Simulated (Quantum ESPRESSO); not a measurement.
# Angle-resolved view of monolayer SnO, part 5 of 6

How far below the vacuum do the levels of monolayer SnO lie, and where along the normal do they sit?

Quantum ESPRESSO 7.5; DFT, PBEsol, plane waves, ultrasoft GBRV pseudopotentials, scalar-relativistic (the session's first sound run).

So far: Set-up; Relaxation; Self-consistent run; Planar potential and vacuum level; Projected DOS and spectra; Bands by layer.

## Step 6: Bands by layer (continued)

States with weight above 0.08 nearest the zero at S of the zone, within the window kept, -6.9 to 6.3 eV (levels that the program groups as degenerate share a row):

```tsv
E (eV)	weight, total	weight, top	weight, middle
-4.01	1.00	0.14	0.58
-4.01	1.00	0.09	0.58
-3.36	1.00	0.03	0.81
-3.36	1.00	0.06	0.81
-0.65	1.00	0.62	0.28
-0.64	1.00	0.05	0.28
3.00	1.00	0.75	0.17
3.02	1.00	0.03	0.17
5.70	1.00	0.41	0.44
5.70	1.00	0.04	0.45
```

States with weight above 0.08 nearest the zero at Γ of the zone, within the window kept, -6.9 to 6.3 eV (levels that the program groups as degenerate share a row):

```tsv
E (eV)	weight, total	weight, top	weight, middle
-5.08	1.00	0.05	0.80
-4.79	1.00	0.06	0.78
-3.89	1.00	0.38	0.18
-2.70	1.00	0.03	0.86
-2.19	1.00	0.07	0.62
-0.84	1.00	0.02	0.89
-0.18	1.00	0.30	0.30
2.81	1.00	0.24	0.43
3.05	1.00	0.16	0.53
5.01	1.00	0.09	0.04
```

States with weight above 0.08 nearest the zero at N of the zone, within the window kept, -6.9 to 6.3 eV (levels that the program groups as degenerate share a row):

```tsv
E (eV)	weight, total	weight, top	weight, middle
-4.41	1.00	0.15	0.45
-3.77	1.00	0.14	0.47
-1.67	1.00	0.01	0.92
-1.16	1.00	0.38	0.18
-0.51	1.00	0.39	0.18
-0.41	1.00	0.01	0.93
2.87	1.00	0.42	0.11
3.08	1.00	0.37	0.17
4.96	1.00	0.40	0.16
5.38	1.00	0.39	0.16
```

States with weight above 0.08 nearest the zero at P of the zone, within the window kept, -6.9 to 6.3 eV (levels that the program groups as degenerate share a row):

```tsv
E (eV)	weight, total	weight, top	weight, middle
-4.41	1.00	0.15	0.45
-3.77	1.00	0.14	0.47
-1.67	1.00	0.01	0.92
-1.16	1.00	0.38	0.18
-0.51	1.00	0.39	0.18
-0.41	1.00	0.01	0.93
2.87	1.00	0.42	0.11
3.08	1.00	0.37	0.17
4.96	1.00	0.40	0.16
5.38	1.00	0.39	0.16
```

## Step 7: With spin–orbit coupling: self-consistent run

This step: DFT, PBEsol, plane waves, norm-conserving PseudoDojo pseudopotentials, with spin-orbit coupling (Quantum ESPRESSO 7.5).

Spin–orbit coupling splits and shifts levels of heavy atoms, so the bands are solved again with spinors.

Contents of scf.in:

```
&control
  calculation = 'scf'
  prefix = 'pes'
  outdir = './tmp'
  pseudo_dir = './pp'
  tprnfor = .true.
/
&system
  ibrav = 0
  nat = 4
  ntyp = 2
  ecutwfc = 84.0
  ecutrho = 336.0
  occupations = 'smearing'
  nbnd = 56
  smearing = 'fd'
  degauss = 0.00147
  noncolin = .true.
  lspinorb = .true.
/
&electrons
  conv_thr = 2.4e-08
  mixing_beta = 0.3
  electron_maxstep = 120
  mixing_mode = 'local-TF'
/
ATOMIC_SPECIES
Sn 118.7100 Sn.upf
O 15.9990 O.upf
CELL_PARAMETERS angstrom
 3.798631380 -0.000000000 0.000000000
 0.507971980 3.764512080 0.000000000
 0.000000000 0.000000000 17.735521240
ATOMIC_POSITIONS crystal
Sn 0.014752290 0.014752470 0.567133530
O 1.014858450 0.514603790 0.500915560
O 0.514603860 1.014858450 0.500915540
Sn 0.514785400 0.514785300 0.434797320
K_POINTS automatic
8 8 1 0 0 0
```

Command:

```sh
$ OMP_NUM_THREADS=1 mpirun -n 4 pw.x -nk 4 -in scf.in > scf.out
```

The log of the run:

```text
[banner, memory and clock lines left out]
Program PWSCF v.7.5 starts

          URL

     G-vector sticks info

     bravais-lattice index     =            0
     lattice parameter (alat)  =       7.1784  a.u.
     unit-cell volume          =    1711.4980 (a.u.)^3
     number of atoms/cell      =            4
     number of atomic types    =            2
     number of electrons       =        40.00
     number of Kohn-Sham states=           56
     kinetic-energy cutoff     =      84.0000  Ry
     charge density cutoff     =     336.0000  Ry
     scf convergence threshold =      2.4E-08
     mixing beta               =       0.3000
     number of iterations used =            8  local-TF  mixing
     Exchange-correlation= PBESOL
                           (   1   4  10   8   0   0   0)
     Non magnetic calculation with spin-orbit

     celldm(1)=   7.178373  celldm(2)=   0.000000  celldm(3)=   0.000000
     celldm(4)=   0.000000  celldm(5)=   0.000000  celldm(6)=   0.000000

     crystal axes: (cart. coord. in units of alat)
               a(1) = (   1.000000  -0.000000   0.000000 )
               a(2) = (   0.133725   0.991018   0.000000 )
               a(3) = (   0.000000   0.000000   4.668924 )

     reciprocal axes: (cart. coord. in units 2 pi/alat)
               b(1) = (  1.000000 -0.134937  0.000000 )
               b(2) = (  0.000000  1.009063 -0.000000 )
               b(3) = ( -0.000000  0.000000  0.214182 )

     PseudoPot. # 1 for Sn read from file:
     ./pp/Sn.upf
     Pseudo is Norm-conserving + core correction, Zval = 14.0
     Generated using ONCVPSP code by D. R. Hamann
     Using radial grid of 1648 points, 10 beta functions with:
                l(1) =   0
                l(2) =   0
                l(3) =   1
                l(4) =   1
                l(5) =   1
                l(6) =   1
                l(7) =   2
                l(8) =   2
                l(9) =   2
               l(10) =   2

     PseudoPot. # 2 for O  read from file:
     ./pp/O.upf
     Pseudo is Norm-conserving + core correction, Zval =  6.0
     Generated using ONCVPSP code by D. R. Hamann
     Using radial grid of  936 points,  8 beta functions with:
                l(1) =   0
                l(2) =   0
                l(3) =   1
                l(4) =   1
                l(5) =   1
                l(6) =   1
                l(7) =   2
                l(8) =   2

     atomic species   valence    mass     pseudopotential
     Sn               14.00   118.71000     Sn( 1.00)
     O                 6.00    15.99900     O ( 1.00)

     No symmetry found

   Cartesian axes

     site n.     atom                  positions (alat units)
         1        Sn     tau(   1) = (   0.0167251   0.0146200   2.6479034  )
         2        O      tau(   2) = (   1.0836738   0.5099816   2.3387367  )
         3        O      tau(   3) = (   0.6503158   1.0057430   2.3387366  )
         4        Sn     tau(   4) = (   0.5836251   0.5101615   2.0300356  )

     number of k points=    34  Fermi-Dirac smearing, width (Ry)=  0.0015
                       cart. coord. in units 2pi/alat
        k(    1) = (   0.0000000   0.0000000   0.0000000), wk =   0.0156250
        k(    2) = (   0.0000000   0.1261329   0.0000000), wk =   0.0312500
        k(    3) = (   0.0000000   0.2522659   0.0000000), wk =   0.0312500
        k(    4) = (   0.0000000   0.3783988   0.0000000), wk =   0.0312500
        k(    5) = (   0.0000000  -0.5045317   0.0000000), wk =   0.0156250
        k(    6) = (   0.1250000  -0.0168671   0.0000000), wk =   0.0312500
        k(    7) = (   0.1250000   0.1092658   0.0000000), wk =   0.0312500
        k(    8) = (   0.1250000   0.2353987   0.0000000), wk =   0.0312500
        k(    9) = (   0.1250000   0.3615317   0.0000000), wk =   0.0312500
        k(   10) = (   0.1250000  -0.5213988   0.0000000), wk =   0.0312500
        k(   11) = (   0.1250000  -0.3952659   0.0000000), wk =   0.0312500
        k(   12) = (   0.1250000  -0.2691330   0.0000000), wk =   0.0312500
        k(   13) = (   0.1250000  -0.1430001   0.0000000), wk =   0.0312500
        k(   14) = (   0.2500000  -0.0337343   0.0000000), wk =   0.0312500
        k(   15) = (   0.2500000   0.0923987   0.0000000), wk =   0.0312500
        k(   16) = (   0.2500000   0.2185316   0.0000000), wk =   0.0312500
[...]
k(   27) = (   0.3750000  -0.4290002   0.0000000), wk =   0.0312500
        k(   28) = (   0.3750000  -0.3028672   0.0000000), wk =   0.0312500
        k(   29) = (   0.3750000  -0.1767343   0.0000000), wk =   0.0312500
        k(   30) = (  -0.5000000   0.0674685   0.0000000), wk =   0.0156250
        k(   31) = (  -0.5000000   0.1936014   0.0000000), wk =   0.0312500
        k(   32) = (  -0.5000000   0.3197344   0.0000000), wk =   0.0312500
        k(   33) = (  -0.5000000   0.4458673   0.0000000), wk =   0.0312500
        k(   34) = (  -0.5000000  -0.4370632   0.0000000), wk =   0.0156250

     Dense  grid:   177987 G-vectors     FFT dimensions: (  45,  45, 200)

     Initial potential from superposition of free atoms

     starting charge      39.9971, renormalised to      40.0000

     negative rho (up, down):  7.114E-06 0.000E+00
     Starting wfcs are   52 randomized atomic wfcs +    4 random wfcs

     per-process dynamical memory:   587.1 Mb

     Self-consistent Calculation

     iteration #  1     ecut=    84.00 Ry     beta= 0.30
     Davidson diagonalization with overlap
     ethr =  1.00E-02,  avg # of iterations =  7.9

     total energy              =    -380.37970597 Ry
     estimated scf accuracy    <       1.15589733 Ry

     iteration #  2     ecut=    84.00 Ry     beta= 0.30
     Davidson diagonalization with overlap
     ethr =  2.89E-03,  avg # of iterations =  1.0

     total energy              =    -380.24972622 Ry
     estimated scf accuracy    <       0.43572722 Ry

     iteration #  3     ecut=    84.00 Ry     beta= 0.30
     Davidson diagonalization with overlap
     ethr =  1.09E-03,  avg # of iterations =  2.0

     total energy              =    -380.31518051 Ry
     estimated scf accuracy    <       0.02379689 Ry

     iteration #  4     ecut=    84.00 Ry     beta= 0.30
     Davidson diagonalization with overlap
     ethr =  5.95E-05,  avg # of iterations =  6.6

     total energy              =    -380.31469250 Ry
     estimated scf accuracy    <       0.01661148 Ry

     iteration #  5     ecut=    84.00 Ry     beta= 0.30
     Davidson diagonalization with overlap
     ethr =  4.15E-05,  avg # of iterations =  1.3

     total energy              =    -380.31351206 Ry
[...]
iteration #  9     ecut=    84.00 Ry     beta= 0.30
     Davidson diagonalization with overlap
     ethr =  7.54E-07,  avg # of iterations =  1.9

     negative rho (up, down):  5.186E-04 0.000E+00

     total energy              =    -380.31386444 Ry
     estimated scf accuracy    <       0.00034523 Ry

     iteration # 10     ecut=    84.00 Ry     beta= 0.30
     Davidson diagonalization with overlap
     ethr =  7.54E-07,  avg # of iterations =  6.4

     negative rho (up, down):  3.542E-04 0.000E+00

     total energy              =    -380.31393332 Ry
     estimated scf accuracy    <       0.00008910 Ry

     iteration # 11     ecut=    84.00 Ry     beta= 0.30
     Davidson diagonalization with overlap
     ethr =  2.23E-07,  avg # of iterations =  1.3

     negative rho (up, down):  1.145E-04 0.000E+00

     total energy              =    -380.31396443 Ry
     estimated scf accuracy    <       0.00002492 Ry

     iteration # 12     ecut=    84.00 Ry     beta= 0.30
     Davidson diagonalization with overlap
     ethr =  6.23E-08,  avg # of iterations =  6.6

     negative rho (up, down):  5.120E-05 0.000E+00

     total energy              =    -380.31396869 Ry
     estimated scf accuracy    <       0.00000111 Ry

     iteration # 13     ecut=    84.00 Ry     beta= 0.30
     Davidson diagonalization with overlap
     ethr =  2.79E-09,  avg # of iterations =  3.3

     negative rho (up, down):  9.317E-06 0.000E+00

     total energy              =    -380.31397084 Ry
     estimated scf accuracy    <       0.00000026 Ry

     iteration # 14     ecut=    84.00 Ry     beta= 0.30
     Davidson diagonalization with overlap
     ethr =  6.44E-10,  avg # of iterations =  5.7

     negative rho (up, down):  5.443E-06 0.000E+00

     total energy              =    -380.31397076 Ry
     estimated scf accuracy    <       0.00000026 Ry

     iteration # 15     ecut=    84.00 Ry     beta= 0.30
     Davidson diagonalization with overlap
     ethr =  6.44E-10,  avg # of iterations =  2.0

     End of self-consistent calculation

          k = 0.0000 0.0000 0.0000 ( 22319 PWs)   bands (ev):

   -22.3954 -22.3954 -22.2598 -22.2598 -22.2124 -22.2124 -22.1802 -22.1802
   -21.4159 -21.4159 -21.2398 -21.2398 -21.2170 -21.2170 -21.1656 -21.1656
   -21.1574 -21.1574 -21.1253 -21.1253 -20.2491 -20.2491 -17.4449 -17.4449
    -8.5614  -8.5614  -6.4432  -6.4432  -6.1507  -6.1507  -5.2644  -5.2644
    -4.0730  -4.0730  -3.5712  -3.5712  -2.2157  -2.2157  -1.5675  -1.5675
     1.4114   1.4114   1.6623   1.6623   3.7463   3.7463   3.7799   3.7799
     4.0285   4.0285   4.6197   4.6197   5.0429   5.0429   5.6973   5.6973

          k = 0.0000 0.1261 0.0000 ( 22285 PWs)   bands (ev):

   -22.3955 -22.3941 -22.2587 -22.2572 -22.2153 -22.2119 -22.1899 -22.1861
   -21.4249 -21.4243 -21.2388 -21.2373 -21.2250 -21.2217 -21.1928 -21.1901
   -21.1522 -21.1494 -21.1356 -21.1313 -20.1001 -20.0997 -17.5288 -17.5287
    -8.5203  -8.5203  -6.3588  -6.3587  -6.1377  -6.1376  -5.5365  -5.5364
    -4.0022  -4.0021  -3.7085  -3.7085  -2.3901  -2.3899  -1.5437  -1.5434
     1.7858   1.7862   1.9875   1.9886   3.2995   3.3014   3.9823   3.9832
     4.1704   4.1710   4.5183   4.5189   4.9919   4.9940   5.2964   5.2974

          k = 0.0000 0.2523 0.0000 ( 22265 PWs)   bands (ev):

   -22.3899 -22.3877 -22.2629 -22.2608 -22.2214 -22.2177 -22.2072 -22.2028
   -21.4322 -21.4313 -21.2810 -21.2795 -21.2267 -21.2255 -21.2057 -21.2026
[...]
k = 0.0000 0.3784 0.0000 ( 22261 PWs)   bands (ev):

[...]
k = 0.0000-0.5045 0.0000 ( 22238 PWs)   bands (ev):

[...]
k = 0.1250-0.0169 0.0000 ( 22285 PWs)   bands (ev):

[...]
k = 0.1250 0.1093 0.0000 ( 22254 PWs)   bands (ev):

[...]
k = 0.1250 0.2354 0.0000 ( 22264 PWs)   bands (ev):

[...]
k = 0.1250 0.3615 0.0000 ( 22248 PWs)   bands (ev):

[...]
k = 0.1250-0.5214 0.0000 ( 22242 PWs)   bands (ev):

[...]
k = 0.1250-0.3953 0.0000 ( 22252 PWs)   bands (ev):

[...]
k = 0.1250-0.2691 0.0000 ( 22282 PWs)   bands (ev):

[...]
k = 0.1250-0.1430 0.0000 ( 22294 PWs)   bands (ev):

[...]
k = 0.2500-0.0337 0.0000 ( 22265 PWs)   bands (ev):

[...]
k = 0.2500 0.0924 0.0000 ( 22264 PWs)   bands (ev):

[...]
k = 0.2500 0.2185 0.0000 ( 22252 PWs)   bands (ev):

[...]
k = 0.2500 0.3447 0.0000 ( 22243 PWs)   bands (ev):

[...]
k = 0.2500-0.5383 0.0000 ( 22205 PWs)   bands (ev):

[...]
k = 0.2500-0.4121 0.0000 ( 22223 PWs)   bands (ev):

[...]
k = 0.2500-0.2860 0.0000 ( 22266 PWs)   bands (ev):

[...]
k = 0.2500-0.1599 0.0000 ( 22282 PWs)   bands (ev):

[...]
k = 0.3750-0.0506 0.0000 ( 22261 PWs)   bands (ev):

[...]
k = 0.3750 0.0755 0.0000 ( 22248 PWs)   bands (ev):

[...]
k = 0.3750 0.2017 0.0000 ( 22243 PWs)   bands (ev):

[...]
k = 0.3750 0.3278 0.0000 ( 22220 PWs)   bands (ev):

[...]
k = 0.3750-0.5551 0.0000 ( 22194 PWs)   bands (ev):

[...]
k = 0.3750-0.4290 0.0000 ( 22202 PWs)   bands (ev):

[...]
k = 0.3750-0.3029 0.0000 ( 22223 PWs)   bands (ev):

[...]
k = 0.3750-0.1767 0.0000 ( 22252 PWs)   bands (ev):

[...]
k =-0.5000 0.0675 0.0000 ( 22238 PWs)   bands (ev):

[...]
k =-0.5000 0.1936 0.0000 ( 22242 PWs)   bands (ev):

[...]
k =-0.5000 0.3197 0.0000 ( 22205 PWs)   bands (ev):

[...]
k =-0.5000 0.4459 0.0000 ( 22194 PWs)   bands (ev):

[...]
5.4023   5.4072   5.4930   5.4964   5.8807   5.8858   5.9235   5.9279

          k =-0.5000-0.4371 0.0000 ( 22186 PWs)   bands (ev):

   -22.3841 -22.3841 -22.3595 -22.3595 -22.2215 -22.2215 -22.1834 -22.1834
   -21.4257 -21.4257 -21.3857 -21.3857 -21.2039 -21.2039 -21.1778 -21.1778
   -21.1233 -21.1233 -21.1056 -21.1056 -18.6170 -18.6170 -18.1782 -18.1782
    -9.6508  -9.6508  -8.7702  -8.7702  -5.7882  -5.7882  -5.1436  -5.1436
    -3.0444  -3.0444  -2.5311  -2.5311  -1.8863  -1.8863  -1.7919  -1.7919
     1.4622   1.4622   1.6648   1.6648   3.5556   3.5556   3.9672   3.9672
     4.9055   4.9055   5.1973   5.1973   5.8724   5.8724   6.0993   6.0993

     the Fermi energy is    -0.4132 ev

!    total energy              =    -380.31397085 Ry
     estimated scf accuracy    <       0.00000002 Ry
     smearing contrib. (-TS)   =       0.00000000 Ry
     internal energy E=F+TS    =    -380.31397085 Ry

     The total energy is F=E-TS. E is the sum of the following terms:
     one-electron contribution =   -1491.30195095 Ry
     hartree contribution      =     758.47772823 Ry
     xc contribution           =    -103.67023915 Ry
     ewald contribution        =     456.18049103 Ry

     convergence has been achieved in  15 iterations

     Forces acting on atoms (cartesian axes, Ry/au):

     atom    1 type  1   force =    -0.00006612   -0.00005806    0.00236096
     atom    2 type  2   force =    -0.00026785    0.00034970    0.00043831
     atom    3 type  2   force =     0.00031066   -0.00031228    0.00043868
     atom    4 type  1   force =     0.00002330    0.00002064   -0.00323795

     Total force =     0.004104     Total SCF correction =     0.000624
     SCF correction compared to forces is large: reduce conv_thr to get better values

     XML data file, charge density, pseudopotentials, collected wavefunctions

                                        0.00s GPU  (     681 calls)
```

The job ended after 9.4 min (4 MPI ranks of Arm Neoverse V2, shared host).

This step gave:

```yaml
free_energy: -5174.4352 eV
fermi_energy: -0.4132 eV
gap_on_the_k_mesh: 2.562 eV
```

## Step 8: With spin–orbit coupling: planar potential

pp.x writes the bare plus Hartree potential and average.x takes its planar mean, whose flat part in the vacuum is the vacuum level.

Contents of pp.in:

```
&inputpp
  prefix = 'pes'
  outdir = './tmp'
  filplot = 'v.dat'
  plot_num = 11
/
```

Contents of average.in:

```
1
v.dat
1.0
400
3
3.779
```

Command:

```sh
$ OMP_NUM_THREADS=1 pp.x -in pp.in > pp.out
$ OMP_NUM_THREADS=1 average.x < average.in > average.out
```

The log of the run:

```text
[banner, memory and clock lines left out]
Program POST-PROC v.7.5 starts

          URL

     ./tmp/pes.save/

     IMPORTANT: XC functional enforced from input :
     Exchange-correlation= PBESOL
                           (   1   4  10   8   0   0   0)
     Any further DFT definition will be discarded
     Please, verify this is what you really want

     G-vector sticks info

     Calling punch_plot, plot_num =  11
     Writing data to file  v.dat
     Message from routine chdens:
     namelist plot not found or invalid, exiting
```

The job ended after 1.6 s (1 MPI rank).

Numbers from this step:

* ionisation potential, upper face: 5.375 eV
* upper vacuum level less the lowest empty level (Kohn–Sham affinity): 2.893 eV
* ionisation potential, lower face: 5.375 eV

From the valence-band maximum. Planar mean, electrostatic potential against z:

z (Å), planar mean, electrostatic potential (eV) and a bar from the least value:
```
        0       5.38 ##############################
        1       5.38 ##############################
        2       5.38 ##############################
        3       5.38 ##############################
        4       5.38 ##############################
        5       5.34 ##############################
        6       4.85 #############################
        7      -0.95 #################
        8      -7.31 ###
        9      -7.46 ###
       10      -8.88 
       11       1.72 ######################
       12       5.08 #############################
       13       5.35 ##############################
       14       5.37 ##############################
       15       5.37 ##############################
       16       5.37 ##############################
       17       5.37 ##############################
```

(Continued in part 6 of 6.)

[Logs are printed without paths, hosts, clocks, repeated set-up lines and the standing remarks that a program may print on its own settings, such as how far it seeks lower states.]

[Hosts, paths, dates, database ids (printed as entryN), source tags and the programs' standing remarks are cut or masked in the printed files.]

[Maps of the electrostatic potential energy from the unnamed code leave out the sawtooth potential of an applied field or a dipole correction, so their vacuum need not be flat; work functions include it.]
